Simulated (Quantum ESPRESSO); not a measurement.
# BaF2 (Frankdicksonite): converging a phonon run, part 2 of 8

Which settings are enough for the phonons of BaF2 (Frankdicksonite)?

Quantum ESPRESSO 7.5; DFT LDA, scalar-relativistic, plane waves, PseudoDojo norm-conserving pseudopotentials.

So far. Step 2 (A first look): A gap of 6.5 eV opens on this mesh, so the crystal is taken as an insulator; the start stands at -4.1 GPa. Step 4 (Ground state): The cell stands at -0.01 GPa, close enough for phonons. The relaxed cell has a = 6.060 Å (conventional setting).

### Step 5. Linear response at Γ

At q = 0 one unit cell holds all displacements; symmetry groups them into irreducible representations that are solved one by one. The response to a field gives ε∞ and the Born charges, which polar modes need.

ph.in reads:

```
phonons
&INPUTPH
  prefix = 'x'
  outdir = './tmp'
  fildyn = 'g.dyn'
  tr2_ph = 1.0d-18
  epsil  = .true.
/
0.000000000000 0.000000000000 0.000000000000
```

On the command line:

```sh
> OMP_NUM_THREADS=1 mpirun -n 8 ph.x -nk 8 -in ph.in > ph.out
```

The program printed:

```text
[banners, grids, parts of the stress and lines that vanish by symmetry left out]
[banner, memory and clock lines left out]
Program PHONON v.7.5

     ./tmp/x.save/

     IMPORTANT: XC functional enforced from input :
     Exchange-correlation= PW
                           (   1   4   0   0   0   0   0)
     Any further DFT definition will be discarded
     Please, verify this is what you really want

     G-vector sticks info

     Reading collected, re-writing distributed wavefunctions in ./tmp/

     Number and degeneracy of irreps per q-point
       N         xq(1)         xq(2)         xq(3)   N irreps
       1   0.000000000   0.000000000   0.000000000       3
        3   3   3

     Calculation of q =    0.0000000   0.0000000   0.0000000

     phonons

     bravais-lattice index     =            0
     lattice parameter (alat)  =       8.0976  a.u.
     unit-cell volume          =     375.4492 (a.u.)^3
     number of atoms/cell      =            3
     number of atomic types    =            2
     kinetic-energy cut-off    =      84.0000  Ry
     charge density cut-off    =     336.0000  Ry
     convergence threshold     =      1.0E-18
     beta                      =       0.7000
     number of iterations used =            4
     Exchange-correlation= PW
                           (   1   4   0   0   0   0   0)

     celldm(1)=    8.09758  celldm(2)=    0.00000  celldm(3)=    0.00000
     celldm(4)=    0.00000  celldm(5)=    0.00000  celldm(6)=    0.00000

     crystal axes: (cart. coord. in units of alat)
               a(1) = ( -0.7071  0.0000  0.7071 )
               a(2) = (  0.0000  0.7071  0.7071 )
               a(3) = ( -0.7071  0.7071  0.0000 )

     reciprocal axes: (cart. coord. in units 2 pi/alat)
               b(1) = ( -0.7071 -0.7071  0.7071 )
               b(2) = (  0.7071  0.7071  0.7071 )
               b(3) = ( -0.7071  0.7071 -0.7071 )

     Atoms inside the unit cell:

     Cartesian axes

     site n.  atom      mass           positions (alat units)
        1  Ba    137.3270   tau(    1) = (    0.00000    0.00000    0.00000  )
        2  F      18.9984   tau(    2) = (   -1.06066    1.06066    1.06066  )
        3  F      18.9984   tau(    3) = (   -0.35355    0.35355    0.35355  )

     Computing dynamical matrix for
                    q = (   0.0000000   0.0000000   0.0000000 )

     49 Sym.Ops. (with q -> -q+G )

     G cutoff =  558.0721  (  39189 G-vectors)     FFT grid: ( 48, 48, 48)
     number of k points=    29
                       cart. coord. in units 2pi/alat
        k(    1) = (   0.0000000   0.0000000   0.0000000), wk =   0.0039062
        k(    2) = (  -0.0883883   0.0883883  -0.0883883), wk =   0.0312500
        k(    3) = (  -0.1767767   0.1767767  -0.1767767), wk =   0.0312500
        [... further k-points left out ...]

     PseudoPot. # 1 for Ba read from file:
     ./pseudo/Ba.upf
     Pseudo is Norm-conserving + core correction, Zval = 10.0
     Using radial grid of 1912 points,  6 beta functions with:
                l(1) =   0
                l(2) =   0
                l(3) =   1
                l(4) =   1
                l(5) =   2
                l(6) =   2

     PseudoPot. # 2 for F  read from file:
     ./pseudo/F.upf
     Pseudo is Norm-conserving + core correction, Zval =  7.0
     Using radial grid of  824 points,  5 beta functions with:
                l(1) =   0
                l(2) =   0
                l(3) =   1
                l(4) =   1
                l(5) =   2

     Mode symmetry, O_h (m-3m)  point group:

     Electric field:
     Dielectric constant
     Born effective charges as d Force / d E

     Atomic displacements:
     There are    3 irreducible representations

     Representation     1      3 modes -  To be done

     Representation     2      3 modes -  To be done

     Representation     3      3 modes -  To be done

     Alpha used in Ewald sum =   2.8000

     Electric Fields Calculation

      iter #   1   av.it.:   6.8
      thresh= 1.000E-02 alpha_mix =  0.700 |ddv_scf|^2 =  5.647E-08

      iter #   2   av.it.:  13.0
      thresh= 2.376E-05 alpha_mix =  0.700 |ddv_scf|^2 =  5.432E-09

      iter #   3   av.it.:  12.8
      thresh= 7.370E-06 alpha_mix =  0.700 |ddv_scf|^2 =  2.756E-11

      iter #   4   av.it.:  13.1
      thresh= 5.250E-07 alpha_mix =  0.700 |ddv_scf|^2 =  8.683E-13

      iter #   5   av.it.:  12.5
      thresh= 9.318E-08 alpha_mix =  0.700 |ddv_scf|^2 =  1.586E-14

      iter #   6   av.it.:  13.1
      thresh= 1.259E-08 alpha_mix =  0.700 |ddv_scf|^2 =  3.975E-17

      iter #   7   av.it.:  13.2
      thresh= 6.305E-10 alpha_mix =  0.700 |ddv_scf|^2 =  1.913E-18

      iter #   8   av.it.:  13.4
      thresh= 1.383E-10 alpha_mix =  0.700 |ddv_scf|^2 =  8.137E-21

     End of electric fields calculation

          Dielectric constant in cartesian axis

          (       2.449192090       0.000000000       0.000000000 )
          (       0.000000000       2.449192090       0.000000000 )
          (      -0.000000000       0.000000000       2.449192090 )

          Effective charges (d Force / dE) in cartesian axis without acoustic sum rule applied (asr)

           atom    1  Ba    Mean Z*:        2.61731
      Ex  (        2.61731        0.00000       -0.00000 )
      Ey  (        0.00000        2.61731        0.00000 )
      Ez  (       -0.00000        0.00000        2.61731 )
           atom    2  F     Mean Z*:       -1.30870
      Ex  (       -1.30870        0.00000        0.00000 )
      Ey  (        0.00000       -1.30870        0.00000 )
      Ez  (        0.00000        0.00000       -1.30870 )
           atom    3  F     Mean Z*:       -1.30870
      Ex  (       -1.30870        0.00000       -0.00000 )
      Ey  (        0.00000       -1.30870       -0.00000 )
      Ez  (        0.00000       -0.00000       -1.30870 )

          Effective charges Sum: Mean:       -0.00009
             -0.00009        0.00000        0.00000
              0.00000       -0.00009        0.00000
             -0.00000        0.00000       -0.00009

          Effective charges (d Force / dE) in cartesian axis with asr applied:
           atom    1  Ba    Mean Z*:        2.61734
      E*x (        2.61734       -0.00000       -0.00000 )
      E*y (       -0.00000        2.61734        0.00000 )
      E*z (       -0.00000        0.00000        2.61734 )
           atom    2  F     Mean Z*:       -1.30867
      E*x (       -1.30867       -0.00000        0.00000 )
      E*y (       -0.00000       -1.30867        0.00000 )
      E*z (        0.00000        0.00000       -1.30867 )
           atom    3  F     Mean Z*:       -1.30867
      E*x (       -1.30867        0.00000       -0.00000 )
      E*y (        0.00000       -1.30867       -0.00000 )
      E*z (       -0.00000       -0.00000       -1.30867 )

     Representation #   1 modes #   1   2   3

     Self-consistent Calculation

      iter #   1   av.it.:   7.6
      thresh= 1.000E-02 alpha_mix =  0.700 |ddv_scf|^2 =  5.938E-07

      iter #   2   av.it.:  13.3
      thresh= 7.706E-05 alpha_mix =  0.700 |ddv_scf|^2 =  8.283E-09

      iter #   3   av.it.:  13.2
      thresh= 9.101E-06 alpha_mix =  0.700 |ddv_scf|^2 =  2.193E-11

      iter #   4   av.it.:  13.1
      thresh= 4.683E-07 alpha_mix =  0.700 |ddv_scf|^2 =  4.830E-13

      iter #   5   av.it.:  13.3
      thresh= 6.949E-08 alpha_mix =  0.700 |ddv_scf|^2 =  4.137E-15

      iter #   6   av.it.:  13.5
      thresh= 6.432E-09 alpha_mix =  0.700 |ddv_scf|^2 =  1.124E-17

[...]
End of self-consistent calculation

     Convergence has been achieved

     Representation #   2 modes #   4   5   6

     Self-consistent Calculation

[...]
End of self-consistent calculation

     Convergence has been achieved

     Representation #   3 modes #   7   8   9

     Self-consistent Calculation

      iter #   1   av.it.:   6.7
      thresh= 1.000E-02 alpha_mix =  0.700 |ddv_scf|^2 =  1.495E-07

      iter #   2   av.it.:  13.1
      thresh= 3.866E-05 alpha_mix =  0.700 |ddv_scf|^2 =  1.261E-08

      iter #   3   av.it.:  12.9
      thresh= 1.123E-05 alpha_mix =  0.700 |ddv_scf|^2 =  1.297E-10

      iter #   4   av.it.:  12.9
      thresh= 1.139E-06 alpha_mix =  0.700 |ddv_scf|^2 =  2.173E-13

      iter #   5   av.it.:  13.1
      thresh= 4.662E-08 alpha_mix =  0.700 |ddv_scf|^2 =  7.706E-16

      iter #   6   av.it.:  13.4
      thresh= 2.776E-09 alpha_mix =  0.700 |ddv_scf|^2 =  1.080E-17

      iter #   7   av.it.:  13.7
      thresh= 3.286E-10 alpha_mix =  0.700 |ddv_scf|^2 =  2.774E-19

     End of self-consistent calculation

     Convergence has been achieved

     Number of q in the star =    1
     List of q in the star:
          1   0.000000000   0.000000000   0.000000000

          Dielectric constant in cartesian axis

          (       2.449192090       0.000000000       0.000000000 )
          (       0.000000000       2.449192090       0.000000000 )
          (      -0.000000000       0.000000000       2.449192090 )

          Effective charges (d Force / dE) in cartesian axis without acoustic sum rule applied (asr)

           atom    1  Ba    Mean Z*:        2.61731
      Ex  (        2.61731        0.00000       -0.00000 )
      Ey  (        0.00000        2.61731        0.00000 )
      Ez  (       -0.00000        0.00000        2.61731 )
           atom    2  F     Mean Z*:       -1.30870
      Ex  (       -1.30870        0.00000        0.00000 )
      Ey  (        0.00000       -1.30870        0.00000 )
      Ez  (        0.00000        0.00000       -1.30870 )
           atom    3  F     Mean Z*:       -1.30870
      Ex  (       -1.30870        0.00000       -0.00000 )
      Ey  (        0.00000       -1.30870       -0.00000 )
      Ez  (        0.00000       -0.00000       -1.30870 )

          Effective charges Sum: Mean:       -0.00009
             -0.00009        0.00000        0.00000
              0.00000       -0.00009        0.00000
             -0.00000        0.00000       -0.00009

          Effective charges (d Force / dE) in cartesian axis with asr applied:
           atom    1  Ba    Mean Z*:        2.61734
      E*x (        2.61734       -0.00000       -0.00000 )
      E*y (       -0.00000        2.61734        0.00000 )
      E*z (       -0.00000        0.00000        2.61734 )
           atom    2  F     Mean Z*:       -1.30867
      E*x (       -1.30867       -0.00000        0.00000 )
      E*y (       -0.00000       -1.30867        0.00000 )
      E*z (        0.00000        0.00000       -1.30867 )
           atom    3  F     Mean Z*:       -1.30867
      E*x (       -1.30867        0.00000       -0.00000 )
      E*y (        0.00000       -1.30867       -0.00000 )
      E*z (       -0.00000       -0.00000       -1.30867 )

     Diagonalizing the dynamical matrix

     q = (    0.000000000   0.000000000   0.000000000 )

 **************************************************************************
     freq (    1) =       0.043478 [THz] =       1.450258 [cm-1]
     freq (    2) =       0.043478 [THz] =       1.450258 [cm-1]
     freq (    3) =       0.043478 [THz] =       1.450258 [cm-1]
     freq (    4) =       6.061763 [THz] =     202.198658 [cm-1]
     freq (    5) =       6.061763 [THz] =     202.198658 [cm-1]
     freq (    6) =       6.061763 [THz] =     202.198658 [cm-1]
     freq (    7) =       7.757232 [THz] =     258.753413 [cm-1]
     freq (    8) =       7.757232 [THz] =     258.753413 [cm-1]
     freq (    9) =       7.757232 [THz] =     258.753413 [cm-1]
 **************************************************************************

     Mode symmetry, O_h (m-3m)  point group:

     freq (   1-   3) =          1.5  [cm-1]   --> T_1u G_15  G_4- I
     freq (   4-   6) =        202.2  [cm-1]   --> T_1u G_15  G_4- I
     freq (   7-   9) =        258.8  [cm-1]   --> T_2g G_25' G_5+ R
```

Run time: 4 min. Hardware: 8 MPI ranks of Intel Xeon at 2.70GHz, shared host.

This step gave:

| Quantity | Value |
| --- | --- |
| miss of the charge sum rule | 9.00e-5 e |
| largest acoustic frequency at the zone centre before the sum rule | 1.45 cm⁻¹ |
| highest optical zone-centre mode (no LO-TO term) | 258.8 cm⁻¹ |
| lowest optical zone-centre mode | 202.2 cm⁻¹ |
| mean high-frequency dielectric constant | 2.449 |
| largest Born charge in size (third of the trace) | 2.617 e |

Born charge (rows field, columns displacement), before the sum rule (e), principal values of the symmetric part by kind of site:

| atom | atoms with these values | low | middle | high | mean |
| --- | --- | --- | --- | --- | --- |
| Ba1 | 1 | 2.62 | 2.62 | 2.62 | 2.62 |
| F2 | 2 | -1.31 | -1.31 | -1.31 | -1.31 |

In full for F2:

```
-1.31  0.00  0.00
 0.00 -1.31  0.00
 0.00  0.00 -1.31
```

High-frequency dielectric tensor:

```
2.45 0.00 0.00
0.00 2.45 0.00
0.00 0.00 2.45
```

The acoustic modes at Γ come out as far as 1.4 cm⁻¹ from zero, where they should vanish, a small numerical error; the Born charges miss their sum rule by 9.0e-5 e, which is good.

### Step 6. Zone-centre analysis

A rigid shift of the crystal must cost nothing, but grids and finite bases break this; the acoustic sum rule is imposed before the matrix is diagonalised again. With Born charges the intensities follow, and the static dielectric tensor.

dynmat.in reads:

```
&INPUT
  fildyn = 'g.dyn'
  asr    = 'simple'
  fileig = 'dynmat.eig'
  lperm  = .true.
/
```

On the command line:

```sh
> dynmat.x -in dynmat.in > dynmat.out
```

The program printed:

```text
[banner, memory and clock lines left out]
Program DYNMAT v.7.5

     Reading Dynamical Matrix from file g.dyn
     ...Force constants read
     ...epsilon and Z* read
     A direction for q was not specified:TO-LO splitting will be absent

     Polarizability (A^3 units)
     multiply by 0.674280 for Clausius-Mossotti correction
         6.416093    0.000000   -0.000000
         0.000000    6.416093    0.000000
         0.000000    0.000000    6.416093

     IR activities are in (D/A)^2/amu units

# mode   [cm-1]    [THz]      IR
    1     -0.00   -0.0000    0.0000
    2      0.00    0.0000    0.0000
    3      0.00    0.0000    0.0000
    4    202.18    6.0612    5.3104
    5    202.18    6.0612    5.3104
    6    202.18    6.0612    5.3104
    7    258.73    7.7567    0.0000
    8    258.73    7.7567    0.0000
    9    258.73    7.7567    0.0000

Electronic dielectric permittivity tensor (relative, adimensional)
         2.449192    0.000000   -0.000000
         0.000000    2.449192    0.000000
         0.000000    0.000000    2.449192

 ... with zone-center polar mode contributions
         7.429445    0.000000    0.000000
         0.000000    7.429445    0.000000
         0.000000    0.000000    7.429445

[end of the log left out, with the tail of the file of modes that dynmat.x writes under the same name]
```

Run time: 0.74 s. Hardware: 1 thread.

Numbers from this step:

```
highest optical zone-centre mode (no LO-TO term) : 258.7 cm⁻¹
mean static dielectric constant                  : 7.429
```

Unit eigenvectors of the mass-weighted matrix after the sum rule; no LO-TO term. Modes at Γ, with each element's share of the kinetic energy:

| mode | frequency (cm⁻¹) | symmetry | Ba % | F % |
| --- | --- | --- | --- | --- |
| 1 | 0.0 | acoustic | 78 | 22 |
| 2 | 0.0 | acoustic | 78 | 22 |
| 3 | 0.0 | acoustic | 78 | 22 |
| 4 | 202.2 | T1u | 22 | 78 |
| 5 | 202.2 | T1u | 22 | 78 |
| 6 | 202.2 | T1u | 22 | 78 |
| 7 | 258.7 | T2g | 0 | 100 |
| 8 | 258.7 | T2g | 0 | 100 |
| 9 | 258.7 | T2g | 0 | 100 |

Displacements in mode 4 (202.2 cm⁻¹), the largest set to 1:
```
Ba1 -0.13 -0.28 -0.03
F2   0.47  1.00  0.11
F3   0.47  1.00  0.11
```

Displacements in mode 9 (258.7 cm⁻¹), the largest set to 1:
```
Ba1  0.00  0.00  0.00
F2   1.00  0.14  0.00
F3  -1.00 -0.14  0.00
```

Degenerate modes summed, no LO-TO term. Infrared lines, with heights relative to the strongest:

| position (cm⁻¹) | lines merged | label | IR intensity, relative |
| --- | --- | --- | --- |
| 202 | 3 | T1u | 100 |
| 259 | 3 | T2g | 0.0 |

Static dielectric tensor (ions relaxed, fixed cell):

```
7.43 0.00 0.00
0.00 7.43 0.00
0.00 0.00 7.43
```

The rule moves no optical mode by more than 0.1 cm⁻¹.

### Step 7. The LO-TO splitting (1 0 0)

A longitudinal polar mode sets up a macroscopic field that stiffens it; the term hangs on the direction from which q goes to zero.

dynmat.in reads:

```
&INPUT
  fildyn = 'g.dyn'
  asr    = 'simple'
  fileig = 'dynmat.eig'
  q(1)   = 1.0
  q(2)   = 0.0
  q(3)   = 0.0
/
```

On the command line:

```sh
> dynmat.x -in dynmat.in > dynmat.out
```

The program printed:

```text
[banner, memory and clock lines left out]
Program DYNMAT v.7.5

     Reading Dynamical Matrix from file g.dyn
     ...Force constants read
     ...epsilon and Z* read

     Polarizability (A^3 units)
     multiply by 0.674280 for Clausius-Mossotti correction
         6.416093    0.000000   -0.000000
         0.000000    6.416093    0.000000
         0.000000    0.000000    6.416093

     IR activities are in (D/A)^2/amu units

# mode   [cm-1]    [THz]      IR
    1     -0.00   -0.0000    0.0000
    2      0.00    0.0000    0.0000
    3      0.00    0.0000    0.0000
    4    202.18    6.0612    5.3104
    5    202.18    6.0612    5.3104
    6    258.73    7.7567    0.0000
    7    258.73    7.7567    0.0000
    8    258.73    7.7567    0.0000
    9    352.13   10.5566    5.3104

[end of the log left out, with the tail of the file of modes that dynmat.x writes under the same name]
```

It took 0.7 s on 1 thread.

Numbers from this step:

| Quantity | Value |
| --- | --- |
| highest mode moved by the LO-TO term | 352.1 cm⁻¹ |

Zone-centre frequencies as printed; negative means imaginary. Modes:

| mode | frequency (cm⁻¹) |
| --- | --- |
| 1 | 0 |
| 2 | 0 |
| 3 | 0 |
| 4 | 202.2 |
| 5 | 202.2 |
| 6 | 258.7 |
| 7 | 258.7 |
| 8 | 258.7 |
| 9 | 352.1 |

The field moves one mode, from 202 to 352 cm⁻¹; the others stay.

### Step 8. Ground state, cutoff 29 Ry

Energy, stress and frequencies converge at unlike rates, so the cutoff is scanned on the frequencies themselves.

scf.in reads:

```
&CONTROL
  calculation = 'scf'
  prefix      = 'x'
  outdir      = './tmp'
  pseudo_dir  = './pseudo'
  tprnfor     = .true.
  tstress     = .true.
/
&SYSTEM
  ibrav       = 0
  nat         = 3
  ntyp        = 2
  ecutwfc     = 29.0
  occupations = 'fixed'
  nbnd        = 14
/
&ELECTRONS
  conv_thr         = 1.0d-12
  mixing_beta      = 0.7
  electron_maxstep = 100
/
ATOMIC_SPECIES
 Ba    137.3270  Ba.upf
 F      18.9984  F.upf
CELL_PARAMETERS angstrom
    -3.029992242    0.000000000    3.029992242
     0.000000000    3.029992242    3.029992242
    -3.029992242    3.029992242    0.000000000
ATOMIC_POSITIONS crystal
 Ba     0.000000000   0.000000000   0.000000000
 F      0.750000000   0.750000000   0.750000000
 F      0.250000000   0.250000000   0.250000000
K_POINTS automatic
 8 8 8 0 0 0
```

On the command line:

```sh
> OMP_NUM_THREADS=1 mpirun -n 8 pw.x -nk 8 -in scf.in > scf.out
```

The program printed:

```text
[banners, grids, parts of the stress and lines that vanish by symmetry left out]
[banner, memory and clock lines left out]
Program PWSCF v.7.5

[...]
kinetic-energy cutoff     =      29.0000  Ry
     charge density cutoff     =     116.0000  Ry
     scf convergence threshold =      1.0E-12
[...]
Exchange-correlation= SLA  PW   NOGX NOGC
                           (   1   4   0   0   0   0   0)
[...]
48 Sym. Ops., with inversion, found
[...]
number of k points=    29
[...]
End of self-consistent calculation
[...]
highest occupied, lowest unoccupied level (ev):     3.7989    9.9662
!    total energy              =    -152.71136430 Ry
[...]
convergence has been achieved in  10 iterations
[...]
atom    1 type  1   force =     0.00000000   -0.00000000   -0.00000000
     atom    2 type  2   force =    -0.00000000   -0.00000000   -0.00000000
     atom    3 type  2   force =     0.00000000   -0.00000000    0.00000000
     Total force =     0.000000     Total SCF correction =     0.000000
[...]
total   stress  (Ry/bohr**3)                   (kbar)     P=    -1873.19
[...]
XML data file, charge density, pseudopotentials, collected wavefunctions
```

It took 3.3 s on 8 MPI ranks.

(Part 2 of 8 ends here.)

[Host names and launcher messages were left out of these logs when they were recorded.]

[Logs are printed without paths, hosts, clocks, repeated set-up lines and the standing remarks that a program may print on its own settings, such as how far it seeks lower states.]

[Hosts, paths, dates, database ids (printed as entryN), source tags and the programs' standing remarks are cut or masked in the printed files.]
